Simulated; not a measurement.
**hypothetical ScMn2Pb2: which magnetic order is lowest**

Does hypothetical ScMn2Pb2 prefer parallel or opposed moments?

Program: an electronic-structure code. Level of theory: PBEsol; plane-wave spin-polarised DFT, collinear, default PAW files, relaxation of atoms and cell. Results are calculated unless marked as measured.

## 1. The starting structure

The structure is tetragonal, space group I4/mmm (No. 139). Conventional cell: a = 4.084 Å, b = 4.084 Å, c = 11.034 Å, α = 90.00°, β = 90.00°, γ = 90.00°. Nearest to Sc lie 8 Pb at 3.14 Å and 8 Mn at 3.43 Å. Mn has 4 Pb at 2.54 Å and 4 Mn at 2.89 Å and 4 Sc at 3.43 Å nearest. Nearest to Pb lie 1 Pb at 2.48 Å and 4 Mn at 2.54 Å and 4 Sc at 3.14 Å. invented: LuMn2Ge2 (I4/mmm) with Sc for Lu, Pb for Ge. Farther neighbours are not listed.

## 2. Coarse relaxation

Cell and atoms are relaxed together, until forces and stress fall under their thresholds.

input.yaml reads:

```yaml
crystal:
  lattice:
    - [-2.041885, 2.041885, 5.516976]
    - [2.041885, -2.041885, 5.516976]
    - [2.041885, 2.041885, -5.516976]
  atoms:
    - { symbol: Sc, position: [0.0, 0.0, 0.0] }
    - { symbol: Mn, position: [0.75, 0.25, 0.5], spin: 3.5 }
    - { symbol: Mn, position: [0.25, 0.75, 0.5], spin: 3.5 }
    - { symbol: Pb, position: [0.61238208, 0.61238208, 0.0] }
    - { symbol: Pb, position: [0.38761792, 0.38761792, 0.0] }
magnetization:
  spin_polarized: true
kpoints:
  mp_grid: { grid: [10, 10, 10] }
hamiltonian:
  xc: pbesol
scf:
  occupations: { method: fermi_dirac, width: 0.05 }
  lower_state_search: "off"
relax:
  adjacent_minimum: "off"
  f_tol: 0.05
  max_steps: 40
  cell: { stress_tol: 0.5 }
```

Command:

```sh
$ dft run input.yaml --threads 2 --pin off --max-ram 5120MiB --backend cpu --events-out ev --progress --plain --runs-dir out
```

Numbers of over 12 decimals in the logs are rounded to 6 here.

What it wrote:

```text
basis.fft_grid_basis auto: the FFT boxes are laid along the combinations [[1, 0, 1], [0, 1, 1], [0, 0, 1]] of the cell's own vectors, 4.084, 4.084 and 6.227 Å long. The dense box has 30×30×45 points. Along the cell's own vectors, as sized, it would have 45×45×45, 2.25 times as many. Of the 16 symmetry operations that the crystal satisfies within crystal.symmetry.tolerance (time reversal apart; of a slab, those that k [...]
Engine: dft, aarch64-unknown-linux-gnu
Pseudopotentials: kind: paw
Pseudopotential: Sc, paw, valence charge 11, recommended cutoff 420 eV (normal), Sc.paw
Pseudopotential: Mn, paw, valence charge 15, recommended cutoff 420 eV (normal), Mn.paw
Pseudopotential: Pb, paw, valence charge 14, recommended cutoff 420 eV (normal), Pb.paw
Functional definition: PBEsol
  exchange = pbesol_x
  correlation = pbesol_c
Crystal: 5 atoms, lattice volume = 92.008 Å³
Basis set: ecut = 420 eV, 1807 PW (Γ), FFT grids on a1+a3, a2+a3, a3, exchange–correlation on 60×60×90 points (8 copies of the dense FFT grid, shifted against one another)
Bands: 46, of which v1, the nominal top of the filled ones, is band 35 counted from 1 (34 counted from 0)
Symmetry: 16 space group operations
Space group: I4/mmm (ITA 139), of the structure as read, at distance tolerance 4.5e-5 Å
Magnetic group: BNS 139.531 (UNI 1191), of the structure as read, at distance tolerance 4.5e-5 Å
k-points: 102 of 1000
Non-local potential: Sc, projectors of the file, l = 0: 3, l = 1: 2, l = 2: 3, l = 3: 1
Non-local potential: Mn, projectors of the file, l = 0: 3, l = 1: 2, l = 2: 3, l = 3: 1
Non-local potential: Pb, projectors of the file, l = 0: 2, l = 1: 2, l = 2: 2, l = 3: 2
PAW form: soft (Blöchl's): semilocal exchange-correlation on the pseudo side does not see the compensation charge
PAW frozen core: Sc, regenerated for the run's functional, and the local potential with it (the file was generated under x = pbe(κ = 0.804, μ = 0.219515), c = pbe(β = 0.066725))
PAW frozen core: Mn, regenerated for the run's functional, and the local potential with it (the file was generated under x = pbe(κ = 0.804, μ = 0.219515), c = pbe(β = 0.066725))
PAW frozen core: Pb, regenerated for the run's functional, and the local potential with it (the file was generated under x = pbe(κ = 0.804, μ = 0.219515), c = pbe(β = 0.066725))
PAW one-centre angular grid: Sc, 590 points (default); XC on 64 Gauss nodes
PAW one-centre angular grid: Mn, 590 points (default); XC on 64 Gauss nodes
PAW one-centre angular grid: Pb, 590 points (default); XC on 64 Gauss nodes
Initial density: superposition of atomic densities (chi_scale 0.1, normalization cell, long waves kept (reshape's long-wave potential 0.00 eV rms))
Starting moments: Σ|m| = 7 μB on 2 of 5 sites
Initial wavefunctions: pseudopotential atomic-orbital guess
Functional: x = pbesol(κ = 0.804, μ = 0.123457), c = pbesol(β = 0.046)
SCF iter   1: F=—  HF=-33361.384017 eV  |F-HF|=—  |Δ(HF+E_count)|=         —  Δρ=1.38e-1 (↑5.83e-2 ↓1.38e-1)  dr2=5.28e1  dr2_m=1.65e0  M=4.327 μB ∫|m|=5.065 μB  β_m=0.30  ethr=3.10e-3  ⟨swp⟩=7.4  Hψ=39488  notcnv=0  defer=5
preconditioner: auto → Kerker (q_TF=auto, 2.601 Å⁻¹)  [metal: Δε(μ)=0.003 eV  Ē_g=10.606 eV  σ=0.050 eV  W_gap=0.02  n_scr=32 (ndim 8)  ℏωp=26.0 eV  f_vac=0.000  D(μ)=4.65/eV (n_scr^D=32)]
spin=Collinear: Kerker preconditioning applied to the charge; magnetization (m = ρ↑ − ρ↓) channel mixes plain (no charge-response kernel on spin).
SCF iter   2: F=—  HF=-33357.472880 eV  |F-HF|=—  |Δ(HF+E_count)|=    3.91e0  Δρ=6.90e-2 (↑6.90e-2 ↓3.65e-2)  dr2=9.72e0  dr2_m=6.81e-1  M=5.342 μB ∫|m|=6.311 μB  β_m=0.30  ethr=3.10e-3  ⟨swp⟩=4.2  Hψ=23304  notcnv=0  defer=488
[...]
relax step   2: F+E_penalty+E_count = -33356.72087359 eV  Δ(F+E_penalty+E_count) = -7.053e-1 eV  max|allowed force component| = 9.621e-1 eV/Å  Δτ_max = 0.0994 Å  P = +4.693 GPa  Ω = 97.897 Å³  energy of the carried Pulay correction = -9.741e-4 eV  (9 SCF iters, dr2 threshold 5.00e-7 eV, accepted)
[...]
relax step   4: F+E_penalty+E_count = -33357.09270157 eV  Δ(F+E_penalty+E_count) = -1.249e-1 eV  max|allowed force component| = 1.479e-1 eV/Å  Δτ_max = 0.0454 Å  P = +0.712 GPa  Ω = 99.369 Å³  energy of the carried Pulay correction = -1.208e-3 eV  (9 SCF iters, dr2 threshold 5.00e-7 eV, accepted)
[...]
relax step   6: F+E_penalty+E_count = -33357.11047128 eV  Δ(F+E_penalty+E_count) = -1.615e-2 eV  max|allowed force component| = 2.785e-2 eV/Å  Δτ_max = 0.0249 Å  P = +0.009 GPa  Ω = 99.660 Å³  energy of the carried Pulay correction = -1.254e-3 eV  (8 SCF iters, dr2 threshold 5.00e-7 eV, accepted)
[...]
relax step   8: F+E_penalty+E_count = -33357.13646385 eV  Δ(F+E_penalty+E_count) = -4.209e-3 eV  max|allowed force component| = 8.145e-3 eV/Å  Δτ_max = 0.0037 Å  P = -0.006 GPa  Ω = 100.143 Å³  energy of the carried Pulay correction = -7.391e-5 eV  (8 SCF iters, dr2 threshold 5.00e-7 eV, accepted)
[...]
relax step   9: F+E_penalty+E_count = -33357.13653644 eV  Δ(F+E_penalty+E_count) = -7.259e-5 eV  max|allowed force component| = 8.181e-3 eV/Å  Δτ_max = 0.0000 Å  P = -0.008 GPa  Ω = 100.143 Å³  stress off target by 3.04e-1 GPa  SCF on the basis re-selected at this cell (its energy is not comparable with the rows above)  (5 SCF iters)
basis re-selected at this cell: Δ(F+E_penalty+E_count) = -7.259e-5 eV, ΔP = -0.002 GPa vs the last step (what re-selecting the basis moved, of the pressure what is left beyond the Pulay correction that the steps carried, after the strain that the cell walked since its last selection, with what the two solves' SCF thresholds leave and, on support functions, any second-order correction that the steps lacked; it is no m [...]
SCF converged after 5 iterations
Magnetization: 4.8924 μB (36.9462 up, 32.0538 down)
Absolute magnetization: 6.2960 μB (∫|ρ↑−ρ↓|, with the PAW one-centre terms)
Spin contamination: 0.5218 ħ² per cell (⟨S²⟩ above its minimum at these occupations)
Per-site moments (μB) at R_I (Å): [(-0.264319, 1.293948), (2.684175, 1.094601), (2.684175, 1.094601), (-0.043946, 1.094601), (-0.043946, 1.094601)]
Free energy (F): -33357.136536 eV
Harris-Foulkes:  -33357.136536 eV  (|F-HF|=1.16e-10)
Internal energy: -33357.102041 eV  (E = F + TS)
E sigma→0 (E₀):  -33357.119289 eV
Entropy (-TS):   -0.034496 eV (-6.899 meV/atom)
Fermi energy:    13.377806 eV
--- Per-component energies (eV) ---
  E_band       = -647.003827
  E_kinetic    = 1462.282691
  E_local      = -7486.323255  (includes V_loc(G=0)·N_el)
  E_nonlocal   = 1283.811334
  E_hartree    = 3094.107380
  E_xc         = -766.106364
  E_vxc        = -683.705980  (∫ρ·V_xc dr)
  E_paw        = -24001.379606  (= ΣΔE_a)
  E_vpaw       = -1411.283782  (= ΣTr[D̂ρ^β])
  E_aug_tail   = 0.000090  (compensation charges beyond the density's cutoff)
  E_ewald      = -6944.086869
  E_core_change = 0.592559  (= ΣΔE_core)
  E_smearing   = -0.034496  (= −TS)
  E_closure    = 0.000000  (closes the sum)
  Σ components = -33357.136536   (vs F -33357.136536, Δ=0.00e0)
--- Forces (eV/Å), atoms counted from 1 ---
  atom   1  Sc     0.00000000     0.00000000     0.00000000
  atom   2  Mn     0.00000000     0.00000000     0.00000000
  atom   3  Mn     0.00000000     0.00000000     0.00000000
  atom   4  Pb     0.00000000    -0.00000000     0.00818094
  atom   5  Pb     0.00000000     0.00000000    -0.00818094
  max |Σ_I F_I| component: 4.34e-18 eV/Å
--- Stress (GPa, compression-positive) ---
       -0.163792       0.000000       0.000000
        0.000000      -0.163792      -0.000000
        0.000000       0.000000       0.304377
  P = ⅓ Tr σ = -0.0077 GPa (-0.077 kbar)
--- Relaxed structure (7 steps of the walk, 7 accepted, 2 SCFs on fresh bases) ---
  F+E_penalty+E_count = -33357.13653644 eV   max|allowed force component| = 8.181e-3 eV/Å   (the final SCF, on the basis selected at the relaxed cell)
  cell:  # Å, volume = 100.1426 Å³
    - [-1.957301, 1.957301, 6.534970]
    - [1.957301, -1.957301, 6.534970]
    - [1.957301, 1.957301, -6.534970]
  atoms:
    - { symbol: Sc, position: [0, 0, 0] }
    - { symbol: Mn, position: [0.750000, 0.25, 0.500000] }
    - { symbol: Mn, position: [0.25, 0.750000, 0.500000] }
    - { symbol: Pb, position: [0.612909, 0.612909, 0] }
    - { symbol: Pb, position: [0.387091, 0.387091, 0] }
```

The job ended after 3.8 min (2 threads of Arm Neoverse V2, shared host; peak memory 0.86 GiB; 7.4 min of CPU time).

Relaxation path:

| step | energy less that of the first step (eV) | largest force component (eV/Å) | pressure (GPa) | volume (Å³) |
| --- | --- | --- | --- | --- |
| 1 | 0.0000 | 3.2948 | 12.73 | 92.01 |
| 2 | -0.7053 | 0.9621 | 4.69 | 97.90 |
| 3 | -0.9523 | 0.4110 | 2.06 | 99.26 |
| 4 | -1.0772 | 0.1479 | 0.71 | 99.37 |
| 5 | -1.0788 | 0.4738 | -0.41 | 100.47 |
| 6 | -1.0949 | 0.0279 | 0.01 | 99.66 |
| 7* | -1.1167 | 0.0209 | 0.41 | 99.66 |
| 8 | -1.1209 | 0.0081 | -0.01 | 100.14 |
| 9* | -1.1210 | 0.0082 | -0.01 | 100.14 |

Relaxation steps marked * repeat the geometry before them on a plane-wave basis chosen anew for their cell, so energy and pressure can jump there.

Forces are held to the 16 operations that the run works with; a distortion that breaks them can't arise in this run.

| cell as run | before | after | change |
| --- | --- | --- | --- |
| a (Å) | 6.227 | 7.097 | +14.0 % |
| b (Å) | 6.227 | 7.097 | +14.0 % |
| c (Å) | 6.227 | 7.097 | +14.0 % |
| α (°) | 141.72 | 147.98 | +4.4 % |
| β (°) | 141.72 | 147.98 | +4.4 % |
| γ (°) | 55.26 | 45.91 | -16.9 % |
| volume (Å³/atom) | 18.40 | 20.03 | +8.8 % |

Final coordinates:

```xyz
5
Lattice="-1.9573 1.9573 6.5350 1.9573 -1.9573 6.5350 1.9573 1.9573 -6.5350" Properties=species:S:1:pos:R:3 pbc="T T T"
Sc    0.0000    0.0000    0.0000
Mn    0.0000    1.9573    3.2675
Mn    1.9573    0.0000    3.2675
Pb    0.0000    0.0000    8.0107
Pb    0.0000    0.0000    5.0593
```

The relaxation ends with a largest force component of 0.0082 eV/Å and a pressure of -0.01 GPa.

## 3. Relaxation

This relaxation starts from the cell in which the run before ended, with a plane-wave basis chosen for that cell.

input.yaml, the sections that differ from step 2:

```yaml
crystal:
  lattice:
    - [-1.95730113, 1.95730113, 6.53496984]
    - [1.95730113, -1.95730113, 6.53496984]
    - [1.95730113, 1.95730113, -6.53496984]
  atoms:
    - { symbol: Sc, position: [0.0, 0.0, 0.0] }
    - { symbol: Mn, position: [0.75, 0.25, 0.5], spin: 3.5 }
    - { symbol: Mn, position: [0.25, 0.75, 0.5], spin: 3.5 }
    - { symbol: Pb, position: [0.61290886, 0.61290886, 0.0] }
    - { symbol: Pb, position: [0.38709114, 0.38709114, 0.0] }
kpoints:
  mp_grid: { grid: [16, 16, 16] }
relax:
  adjacent_minimum: "off"
  f_tol: 0.01
  max_steps: 60
  cell: {}
# magnetization, hamiltonian, scf: as in step 2
```

What it wrote:

```text
[...]
Crystal: 5 atoms, lattice volume = 100.143 Å³
Basis set: ecut = 420 eV, 1929 PW (Γ), FFT grids on a1+a3, a2+a3, a3, exchange–correlation on 54×54×96 points (8 copies of the dense FFT grid, shifted against one another)
Bands: 46, of which v1, the nominal top of the filled ones, is band 35 counted from 1 (34 counted from 0)
Symmetry: 16 space group operations
[...]
k-points: 349 of 4096
[...]
Starting moments: Σ|m| = 7 μB on 2 of 5 sites
[...]
SCF iter   1: F=—  HF=-33363.061773 eV  |F-HF|=—  |Δ(HF+E_count)|=         —  Δρ=1.37e-1 (↑6.15e-2 ↓1.37e-1)  dr2=6.85e1  dr2_m=1.61e0  M=4.291 μB ∫|m|=5.072 μB  β_m=0.30  ethr=3.10e-3  ⟨swp⟩=7.0  Hψ=130507  notcnv=0  defer=10
[...]
SCF iter  16: F=-33357.136377 eV  HF=-33357.136377 eV  |F-HF|=6.03e-8  |Δ(HF+E_count)|=   5.91e-9  Δρ=4.04e-6 (↑4.04e-6 ↓3.39e-6)  dr2=6.37e-8  dr2_m=5.06e-10  M=4.877 μB ∫|m|=6.271 μB  ethr=1.45e-10  ⟨swp⟩=2.1  Hψ=89833  notcnv=0
SCF 1 converged in 16 iterations: F = -33357.136377 eV  dr2 = 6.37e-8
[...]
relax step   1: F+E_penalty+E_count = -33357.13637696 eV  Δ(F+E_penalty+E_count) = +0.000e0 eV  max|allowed force component| = 1.383e-2 eV/Å  Δτ_max = 0.0000 Å  P = -0.050 GPa  Ω = 100.143 Å³  (16 SCF iters, dr2 threshold 1.00e-7 eV, accepted)
[...]
relax step   2: F+E_penalty+E_count = -33357.13720153 eV  Δ(F+E_penalty+E_count) = -8.246e-4 eV  max|allowed force component| = 7.371e-2 eV/Å  Δτ_max = 0.0041 Å  P = -0.016 GPa  Ω = 100.117 Å³  energy of the carried Pulay correction = +3.978e-6 eV  (8 SCF iters, dr2 threshold 2.08e-7 eV, accepted)
[...]
relax step   4: F+E_penalty+E_count = -33357.13826948 eV  Δ(F+E_penalty+E_count) = -3.458e-4 eV  max|allowed force component| = 1.185e-2 eV/Å  Δτ_max = 0.0013 Å  P = +0.108 GPa  Ω = 99.897 Å³  energy of the carried Pulay correction = +3.767e-5 eV  (8 SCF iters, dr2 threshold 2.88e-7 eV, accepted)
[...]
relax step   6: F+E_penalty+E_count = -33357.13832979 eV  Δ(F+E_penalty+E_count) = +1.874e-5 eV  max|allowed force component| = 3.660e-4 eV/Å  Δτ_max = 0.0000 Å  P = +0.003 GPa  Ω = 100.027 Å³  stress off target by 7.27e-3 GPa  SCF on the basis re-selected at this cell (its energy is not comparable with the rows above)  (6 SCF iters)
basis re-selected at this cell: Δ(F+E_penalty+E_count) = +1.874e-5 eV, ΔP = -0.001 GPa vs the last step (what re-selecting the basis moved, of the pressure what is left beyond the Pulay correction that the steps carried, after the strain that the cell walked since its last selection, with what the two solves' SCF thresholds leave and, on support functions, any second-order correction that the steps lacked; it is no m [...]
SCF converged after 6 iterations
Magnetization: 4.9133 μB (36.9567 up, 32.0433 down)
Absolute magnetization: 6.3082 μB (∫|ρ↑−ρ↓|, with the PAW one-centre terms)
[...]
Per-site moments (μB) at R_I (Å): [(-0.262745, 1.290043), (2.693055, 1.097859), (2.693055, 1.097859), (-0.042940, 1.097859), (-0.042940, 1.097859)]
Free energy (F): -33357.138330 eV
[...]
Internal energy: -33357.103678 eV  (E = F + TS)
E sigma→0 (E₀):  -33357.121004 eV
Entropy (-TS):   -0.034652 eV (-6.930 meV/atom)
Fermi energy:    13.401272 eV
[...]
--- Forces (eV/Å), atoms counted from 1 ---
  atom   1  Sc    -0.00000000    -0.00000000     0.00000000
  atom   2  Mn     0.00000000    -0.00000000     0.00000000
  atom   3  Mn    -0.00000000     0.00000000    -0.00000000
  atom   4  Pb    -0.00000000     0.00000000     0.00036597
  atom   5  Pb     0.00000000    -0.00000000    -0.00036597
  max |Σ_I F_I| component: 4.99e-18 eV/Å
--- Stress (GPa, compression-positive) ---
        0.000192       0.000000      -0.000000
        0.000000       0.000192       0.000000
       -0.000000       0.000000       0.007265
  P = ⅓ Tr σ = 0.0025 GPa (0.025 kbar)
--- Relaxed structure (5 steps of the walk, 5 accepted, 1 SCFs on fresh bases) ---
[...]
cell:  # Å, volume = 100.0272 Å³
    - [-1.943830, 1.943830, 6.618225]
    - [1.943830, -1.943830, 6.618225]
    - [1.943830, 1.943830, -6.618225]
  atoms:
    - { symbol: Sc, position: [0, 0, 0] }
    - { symbol: Mn, position: [0.750000, 0.250000, 0.500000] }
    - { symbol: Mn, position: [0.250000, 0.750000, 0.500000] }
    - { symbol: Pb, position: [0.612655, 0.612655, 0] }
    - { symbol: Pb, position: [0.387345, 0.387345, 0] }
```

Elapsed: 8.1 min, on 2 threads; peak memory 2 GiB.

Relaxation path:

| step | energy less that of the first step (eV) | largest force component (eV/Å) | pressure (GPa) | volume (Å³) |
| --- | --- | --- | --- | --- |
| 1 | 0.0000 | 0.0138 | -0.05 | 100.14 |
| 2 | -0.0008 | 0.0737 | -0.02 | 100.12 |
| 3 | -0.0015 | 0.0282 | 0.26 | 99.71 |
| 4 | -0.0019 | 0.0118 | 0.11 | 99.90 |
| 5 | -0.0020 | 0.0004 | 0.00 | 100.03 |
| 6* | -0.0020 | 0.0004 | 0.00 | 100.03 |

Relaxation steps marked * repeat the geometry before them on a plane-wave basis chosen anew for their cell, so energy and pressure can jump there.

Forces are held to the 16 operations that the run works with; a distortion that breaks them can't arise in this run.

| conventional cell, symmetrised | before | after | change |
| --- | --- | --- | --- |
| a (Å) | 3.915 | 3.888 | -0.7 % |
| b (Å) | 3.915 | 3.888 | -0.7 % |
| c (Å) | 13.070 | 13.236 | +1.3 % |
| volume (Å³/atom) | 20.03 | 20.01 | -0.1 % |

Final coordinates:

```xyz
5
Lattice="-1.9438 1.9438 6.6182 1.9438 -1.9438 6.6182 1.9438 1.9438 -6.6182" Properties=species:S:1:pos:R:3 pbc="T T T"
Sc    0.0000    0.0000    0.0000
Mn    0.0000    1.9438    3.3091
Mn    1.9438    0.0000    3.3091
Pb    0.0000    0.0000    8.1094
Pb    0.0000    0.0000    5.1271
```

The relaxation ends with a largest force component of 3.7e-4 eV/Å and a pressure of 0.00 GPa.

## 4. Order 1, typed as ferro ++

The first start has every moment pointing the same way.

input.yaml, the sections that differ from step 3:

```yaml
crystal:
  lattice:
    - [-1.94383012, 1.94383012, 6.61822536]
    - [1.94383012, -1.94383012, 6.61822536]
    - [1.94383012, 1.94383012, -6.61822536]
  atoms:
    - { symbol: Sc, position: [0.0, 0.0, 0.0] }
    - { symbol: Mn, position: [0.75, 0.25, 0.5], spin: 3.5 }
    - { symbol: Mn, position: [0.25, 0.75, 0.5], spin: 3.5 }
    - { symbol: Pb, position: [0.6126549, 0.6126549, 0.0] }
    - { symbol: Pb, position: [0.3873451, 0.3873451, 0.0] }
checkpoint:
  write: ground.run
  compress: false
  write_wavefunctions: false
  write_every: 100000
# magnetization, kpoints, hamiltonian, scf: as in step 3
# relax: removed
```

What it wrote:

```text
[...]
Crystal: 5 atoms, lattice volume = 100.027 Å³
Basis set: ecut = 420 eV, 1963 PW (Γ), FFT grids on a1+a3, a2+a3, a3
Bands: 46, of which v1, the nominal top of the filled ones, is band 35 counted from 1 (34 counted from 0)
Symmetry: 16 space group operations
[...]
k-points: 349 of 4096
[...]
Starting moments: Σ|m| = 7 μB on 2 of 5 sites
[...]
SCF iter   1: F=—  HF=-33363.138202 eV  |F-HF|=—  |Δ(HF+E_count)|=         —  Δρ=1.38e-1 (↑6.17e-2 ↓1.38e-1)  dr2=6.99e1  dr2_m=1.62e0  M=4.298 μB ∫|m|=5.058 μB  β_m=0.30  ethr=3.10e-3  ⟨swp⟩=7.1  Hψ=130908  notcnv=0  defer=6
[...]
SCF iter  17: F=-33357.138331 eV  HF=-33357.138331 eV  |F-HF|=3.28e-9  |Δ(HF+E_count)|=   2.58e-9  Δρ=8.71e-7 (↑8.71e-7 ↓6.64e-7)  dr2=3.30e-9  dr2_m=2.27e-11  M=4.913 μB ∫|m|=6.297 μB  ethr=3.90e-11  ⟨swp⟩=1.1  Hψ=69590  notcnv=0
SCF 1 converged in 17 iterations: F = -33357.138331 eV  dr2 = 3.30e-9
[...]
SCF converged after 17 iterations
an eigenvalue changed by more than its tolerance at an iteration that met the thresholds in force, so the SCF went on 1 time: the last check found none over its tolerance
Magnetization: 4.9133 μB (36.9567 up, 32.0433 down)
Absolute magnetization: 6.3082 μB (∫|ρ↑−ρ↓|, with the PAW one-centre terms)
[...]
Per-site moments (μB) at R_I (Å): [(-0.262748, 1.290043), (2.693058, 1.097859), (2.693058, 1.097859), (-0.042940, 1.097859), (-0.042940, 1.097859)]
Free energy (F): -33357.138331 eV
[...]
Internal energy: -33357.103679 eV  (E = F + TS)
E sigma→0 (E₀):  -33357.121005 eV
Entropy (-TS):   -0.034652 eV (-6.930 meV/atom)
Fermi energy:    13.401282 eV
[...]
```

The job ended after 2.3 min (2 threads; peak memory 1.9 GiB; 4.5 min of CPU time).

Site moment by atom:

| atom | site moment (μB) |
| --- | --- |
| Sc1 | -0.26 |
| Mn2 | 2.69 |
| Mn3 | 2.69 |
| Pb4 | -0.04 |
| Pb5 | -0.04 |

The run ends ferromagnetic, with moments up to 2.69 μB.

(Continued in part 2 of 2.)

[Logs and program files are shortened in this print: banners, set-up blocks, solver, clock and traceback lines can be left out without a mark of their own.]

[Logs are printed without paths, hosts, clocks, repeated set-up lines and the standing remarks that a program may print on its own settings, such as how far it seeks lower states.]

[Hosts, paths, dates, database ids (printed as entryN), source tags and the programs' standing remarks are cut or masked in the printed files.]

[Where a cell is said to come from a database of computed structures, the database is the Materials Project.]
